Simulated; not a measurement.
# Calculated records

**How settings change the result for ZrRu/ZrZn superlattice along [110] (96 atoms)**

The cell holds 96 atoms: 48 Zr, 40 Ru and 8 Zn. Cell: a = 6.589 Å, b = 9.318 Å, c = 27.559 Å, α = 90.0°, β = 90.0°, γ = 90.0°. It derives from ZrRu and ZrZn. CsCl-type lattice with in-plane constant 3.2945 A; 5 periods of ZrRu and 1 of ZrZn along [110], 2 x 2 in-plane cells; the two parts stretched along z by 0.9787 and 1.0215; no plane holds both Ru and Zn; every coordinate displaced by a Gaussian of 0.03 A. Regions: ZrRu, 80 atoms (40 Zr and 40 Ru); ZrZn, 16 atoms (8 Zn and 8 Zr). The structure's axis is c.

```
method                      : Kohn-Sham DFT, PBE, PAW (set soft_2), plane waves (and 4 further levels or steps)
program                     : unnamed code
settings of one run         : cutoff 420 eV, 3×2×1 k-mesh, Fermi-Dirac occupations, smearing width 0.1 eV, threads 8, repeats 1×1×1
cost                        : 7 runs, 12 min in all on 8 threads of AMD EPYC 9R45, shared host (the runs of this entry)
notes                       : The program’s warnings: slots ram shed. 86 levels are partly filled, by over 2 % (on the run’s k-points), as in a metal. The geometry was built by rule, was displaced at random and isn’t relaxed at this level: its force components are 0.33 eV/Å r.m.s. The host structure and its lattice constant were typed by rule, without a check against the phase diagram.
free energy per atom        : -4818.5285 eV/atom
density                     : 8.778 g/cm³
pressure                    : 0.6744 GPa
r.m.s. force component      : 0.3258 eV/Å
wall time of the 7 DFT runs : 12 min
```

Tightening the reference moves its forces by 0.025 % with a cutoff of 600 eV, within the tolerance. No finished run tests a denser k-mesh on its own, so convergence there is open, and in a cell without a clear gap sampling can be the largest error. Of the other numerical variants, support functions medium (0.26 %) and support functions low (0.40 %) stay within 1 % of the reference; Γ point alone (49 %) lies over 1 %. Among the changes of functional, dispersion, potentials or spin set against this reference, rPW86 exchange with PBE correlation+rVV10 moves the forces most, by 47 meV/Å r.m.s. (14 %).

[Logs are printed without paths, hosts, clocks, repeated set-up lines and the standing remarks that a program may print on its own settings, such as how far it seeks lower states.]

[Hosts, paths, dates, database ids (printed as entryN), source tags and the programs' standing remarks are cut or masked in the printed files.]
